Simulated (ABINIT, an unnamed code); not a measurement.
# CaF2 (Fluorite): G0W0 on several meshes in ABINIT, part 2 of 2

Wanted: mesh dependence and cost of G0W0 for CaF2 (Fluorite).

ABINIT 10.8.3; PBE and many-body steps on it, plane waves. Known limits of the many-body steps: not at the basis limit; coarse k mesh.

So far. Step 4 (6×6×6): The gap on the mesh goes from 7.33 eV to 10.34 eV, a correction of +3.01 eV. Step 5 (Empty states on the mesh, 4×4×4 mesh, 169 bands): On this mesh the gap is 7.332 eV.

## 6. Screening, 4×4×4 mesh, 161 bands, screening to 212.2 eV

This step: RPA screening on PBE, plane waves, norm-conserving pseudopotentials.

The input, run.abi:

```
acell 3*1.0 Angstrom
rprim 
  -0.000000000000 2.731000000000 2.731000000000
  2.731000000000 0.000000000000 2.731000000000
  2.731000000000 2.731000000000 -0.000000000000
ntypat 2
znucl 20 9
natom 3
typat 1 2 2
xred 
  0.000000000000 0.000000000000 0.000000000000
  0.250000000000 0.250000000000 0.250000000000
  0.750000000000 0.750000000000 0.750000000000
pp_dirpath "pseudos"
pseudos "Ca.upf, F.upf"
ecut 36
ngkpt 4 4 4
nshiftk 1
shiftk 0 0 0
kptopt 1
chksymbreak 0
istwfk *1
occopt 1
irdwfk 1
optdriver 3
nband 161
ecuteps 7.8
inclvkb 2
awtr 1
symchi 1
indata_prefix "in"
outdata_prefix "out"
tmpdata_prefix "tmp"
```

On the command line:

```console
$ OMP_NUM_THREADS=1 mpirun -n 4 abinit run.abi > log
```

What it wrote:

```text
.Version 10.8.3 of ABINIT. v10.8.2 released Aug 2026.

 Symmetries : space group Fm -3 m (#225); Bravais cF (face-center cubic)
[... echo of the input left out ...]
== DATASET  1 ==================================================================
-   mpi_nproc: 4, omp_nthreads: 1 (-1 if OMP is not activated)

--- !DatasetInfo
iteration_state: {dtset: 1, }
dimensions: {natom: 3, nkpt: 8, mband: 161, nsppol: 1, nspinor: 1, nspden: 1, mpw: 2874, }
cutoff_energies: {ecut:  36.0, pawecutdg:  -1.0, }
electrons: {nelect:   2.40000000E+01, charge:   0.00000000E+00, occopt:   1.00000000E+00, tsmear:   1.00000000E-02, }

 SCREENING: Calculation of the susceptibility and dielectric matrices

 Based on a program developped by R.W. Godby, V. Olevano, G. Onida, and L. Reining.
 Incorporated in ABINIT by V. Olevano, G.-M. Rignanese, and M. Torrent.
.Using double precision arithmetic ; gwpc =  8

[... cell and pseudopotentials left out ...]
--------------------------------------------------------------------------------

 ==== K-mesh for the wavefunctions ====
 Number of points in the irreducible wedge :     8
[... list of points left out ...]
 Together with 48 symmetry operations and time-reversal symmetry
 yields    64 points in the full Brillouin Zone.

 ==== Q-mesh for the screening function ====
 Number of points in the irreducible wedge :     8
[... list of points left out ...]
 Together with 48 symmetry operations and time-reversal symmetry
 yields    64 points in the full Brillouin Zone.

 setmesh: FFT mesh size selected  =    30x   30x   30
          total number of points  =        27000

 vcoul_init : cutoff-mode = AUXILIARY_FUNCTION
 q-points for optical limit:   1
     1)      0.000010    0.000020    0.000030

- screening: taking advantage of time-reversal symmetry
- Maximum band index for partially occupied states nbvw = 12
- Remaining bands to be divided among processors   nbcw = 149
- Number of bands treated by each node ~37

 Number of electrons calculated from density =   24.0000; Expected =   24.0000
 average of density, n =  0.087301
 r_s =    1.3984
 omega_plasma =   28.5013 [eV]

 calculating chi0 at frequencies [eV] :
  1    0.000000E+00    0.000000E+00
  2    0.000000E+00    2.850135E+01

--------------------------------------------------------------------------------
  q-point number  1        q = ( 0.000000, 0.000000, 0.000000) [r.l.u.]
--------------------------------------------------------------------------------
[... chi0 elements left out ...]
 For q-point:  0.000010 0.000020 0.000030
  dielectric constant =   2.1779
  dielectric constant without local fields =   2.3644

  Average fulfillment of the sum rule on Im[epsilon] for q-point    1 :     73.10  [%]
[... wings left out ...]
  q-point number  2        q = ( 0.250000, 0.000000, 0.000000) [r.l.u.]
--------------------------------------------------------------------------------
[... chi0 elements left out ...]
  Average fulfillment of the sum rule on Im[epsilon] for q-point    2 :     80.55  [%]

 [... 6 further q-points ...]
```

This step gave:

```yaml
eps_infinity_with_local_fields_on_this_mesh_along_the_program_s_q_direction: 2.178
the_same_without_local_fields: 2.364
plasma_frequency: 28.50 eV
plane_waves_in_the_screening_matrix: 283
```

## 7. 4×4×4

This step: G0W0 on PBE, plane waves, norm-conserving pseudopotentials.

run.abi: that of step 6 with these lines changed.

```diff
@@ -24,8 +24,17 @@
 irdwfk 1
-optdriver 3
+optdriver 4
 nband 161
+gwcalctyp 0
+ecutsigx 36
+symsigma 1
+nkptgw 2
+kptgw 
+  0.5000000000 0.5000000000 0.0000000000
+  0.0000000000 0.0000000000 0.0000000000
+bdgw 
+  10 14
+  10 15
 ecuteps 7.8
-inclvkb 2
-awtr 1
-symchi 1
+irdscr 1
+ppmodel 1
 indata_prefix "in"
```

What it wrote:

```text
.Version 10.8.3 of ABINIT. v10.8.2 released Aug 2026.

 Symmetries : space group Fm -3 m (#225); Bravais cF (face-center cubic)
[... echo of the input left out ...]
== DATASET  1 ==================================================================
-   mpi_nproc: 4, omp_nthreads: 1 (-1 if OMP is not activated)

--- !DatasetInfo
iteration_state: {dtset: 1, }
dimensions: {natom: 3, nkpt: 8, mband: 161, nsppol: 1, nspinor: 1, nspden: 1, mpw: 2874, }
cutoff_energies: {ecut:  36.0, pawecutdg:  -1.0, }
electrons: {nelect:   2.40000000E+01, charge:   0.00000000E+00, occopt:   1.00000000E+00, tsmear:   1.00000000E-02, }

 SIGMA: Calculation of the GW corrections

 Based on a program developped by R.W. Godby, V. Olevano, G. Onida, and L. Reining.
 Incorporated in ABINIT by V. Olevano, G.-M. Rignanese, and M. Torrent.
.Using double precision arithmetic ; gwpc =  8

[... cell and pseudopotentials left out ...]
--------------------------------------------------------------------------------

 ==== K-mesh for the wavefunctions ====
 Number of points in the irreducible wedge :     8
[... list of points left out ...]
 Together with 48 symmetry operations and time-reversal symmetry
 yields    64 points in the full Brillouin Zone.

 ==== Q-mesh for screening function ====
 Number of points in the irreducible wedge :     8
[... list of points left out ...]
 Together with 48 symmetry operations and time-reversal symmetry
 yields    64 points in the full Brillouin Zone.

 vcoul_init : cutoff-mode = AUXILIARY_FUNCTION
 q-points for optical limit:   1
     1)      0.000010    0.000020    0.000030
 setmesh: FFT mesh size selected  =    40x   40x   40
          total number of points  =        64000

 Number of electrons calculated from density =   24.0000; Expected =   24.0000
[...]
number of omega for Sigma on real axis              0
 max omega for Sigma on real axis  [eV]           0.00
 zcut for avoiding poles [eV]                     0.10

 EPSILON^-1 parameters (SCR file):
 dimension of the eps^-1 matrix on file            283
 dimension of the eps^-1 matrix used               283
 number of plane-waves for wavefunctions          2741
 number of bands                                   161
 number of q-points in IBZ                           8
 number of frequencies                               2
 number of real frequencies                          1
 number of imag frequencies                          1

 matrix elements of self-energy operator (all in [eV])

 Perturbative Calculation

--- !SelfEnergy_ee
iteration_state: {dtset: 1, }
kpoint     : [   0.500,    0.500,    0.000, ]
spin       : 1
KS_gap     :    8.145
QP_gap     :   12.475
Delta_QP_KS:    4.330
data: !SigmaeeData |
     Band     E0 <VxcDFT>   SigX SigC(E0)      Z dSigC/dE  Sig(E)    E-E0       E
       10   0.851 -22.573 -30.056   4.882   0.815  -0.228 -24.692  -2.119  -1.268
       11   0.851 -22.573 -30.056   4.882   0.815  -0.228 -24.692  -2.119  -1.268
       12   1.210 -23.182 -30.691   4.969   0.814  -0.229 -25.249  -2.067  -0.858
[...]
--- !SelfEnergy_ee
iteration_state: {dtset: 1, }
kpoint     : [   0.000,    0.000,    0.000, ]
spin       : 1
KS_gap     :    7.585
QP_gap     :   10.644
Delta_QP_KS:    3.059
data: !SigmaeeData |
     Band     E0 <VxcDFT>   SigX SigC(E0)      Z dSigC/dE  Sig(E)    E-E0       E
[...]
14  10.399 -14.763  -7.258  -4.033   0.874  -0.144 -11.727   3.036  13.435
       15  10.399 -14.763  -7.258  -4.033   0.874  -0.144 -11.727   3.036  13.435

== END DATASET(S) ==============================================================
================================================================================

 -outvars: echo values of variables after computation  --------
           etotal      0.0000000000E+00
            nband         161
             nkpt           8
          spgroup         225
 [... the other variables as echoed above ...]

 Calculation completed.
```

This step gave:

| Item | Value |
| --- | --- |
| G0W0 gap on the points computed | 10.32 eV |
| starting gap on the mesh | 7.332 eV |
| k of the valence top | 0.5, 0.5, 0 |
| k of the conduction bottom | 0, 0, 0 |
| Z at the valence top | 0.814 |
| Z at the conduction bottom | 0.89 |
| least direct G0W0 gap on the computed points | 10.64 eV |

Against G0W0 in ABINIT (6×6×6 mesh, 161 bands, screening to 212.2 eV, Godby-Needs plasmon pole), the gap moves by −0.018 eV.

## 8. The runs together

| run | mesh | bands | screening cutoff (eV) | DFT gap (eV) | gap on the mesh (eV) | direct (eV) | ε∞ used |
| --- | --- | --- | --- | --- | --- | --- | --- |
| 6×6×6 | 6×6×6 | 161 | 212.2 | 7.332 | 10.341 | 10.661 | 2.18 |
| 4×4×4 | 4×4×4 | 161 | 212.2 | 7.332 | 10.323 | 10.644 | 2.18 |

## 9. What came out

| Item | Value |
| --- | --- |
| 6×6×6 | 10.341 eV |
| 4×4×4 | 10.323 eV |
| known limits | not at the basis limit; coarse k mesh |

4×4×4: −0.018 eV against 6×6×6. Bands and cutoff are finite, so the gap is not at the basis limit. The miss can reach some tenths of an eV and take either sign; the mesh is an error of its own. In the G0W0 runs levels were corrected at 2 k points alone, so a gap called «on the mesh» is the least over those, and an edge elsewhere would be missed.

[Paths, hosts, dates, memory and timing lines, banners, echoed tables and standing remarks are left out of the program output.]

[Logs are printed without paths, hosts, clocks, repeated set-up lines and the standing remarks that a program may print on its own settings, such as how far it seeks lower states.]

[Runs of the session that timed out or met a known fault of the program may be left out.]

[Hosts, paths, dates, database ids (printed as entryN), source tags and the programs' standing remarks are cut or masked in the printed files.]

[G0W0 gaps are taken among the corrected bands and points alone; a level outside them can change the order at an edge.]

[Where the unnamed code stands beside ABINIT at settings called matched, ABINIT's density can come from a denser mesh and the files from another edition; pairs whose starting gaps differed by over 0.03 eV were left out, so agreement reads better than it is.]
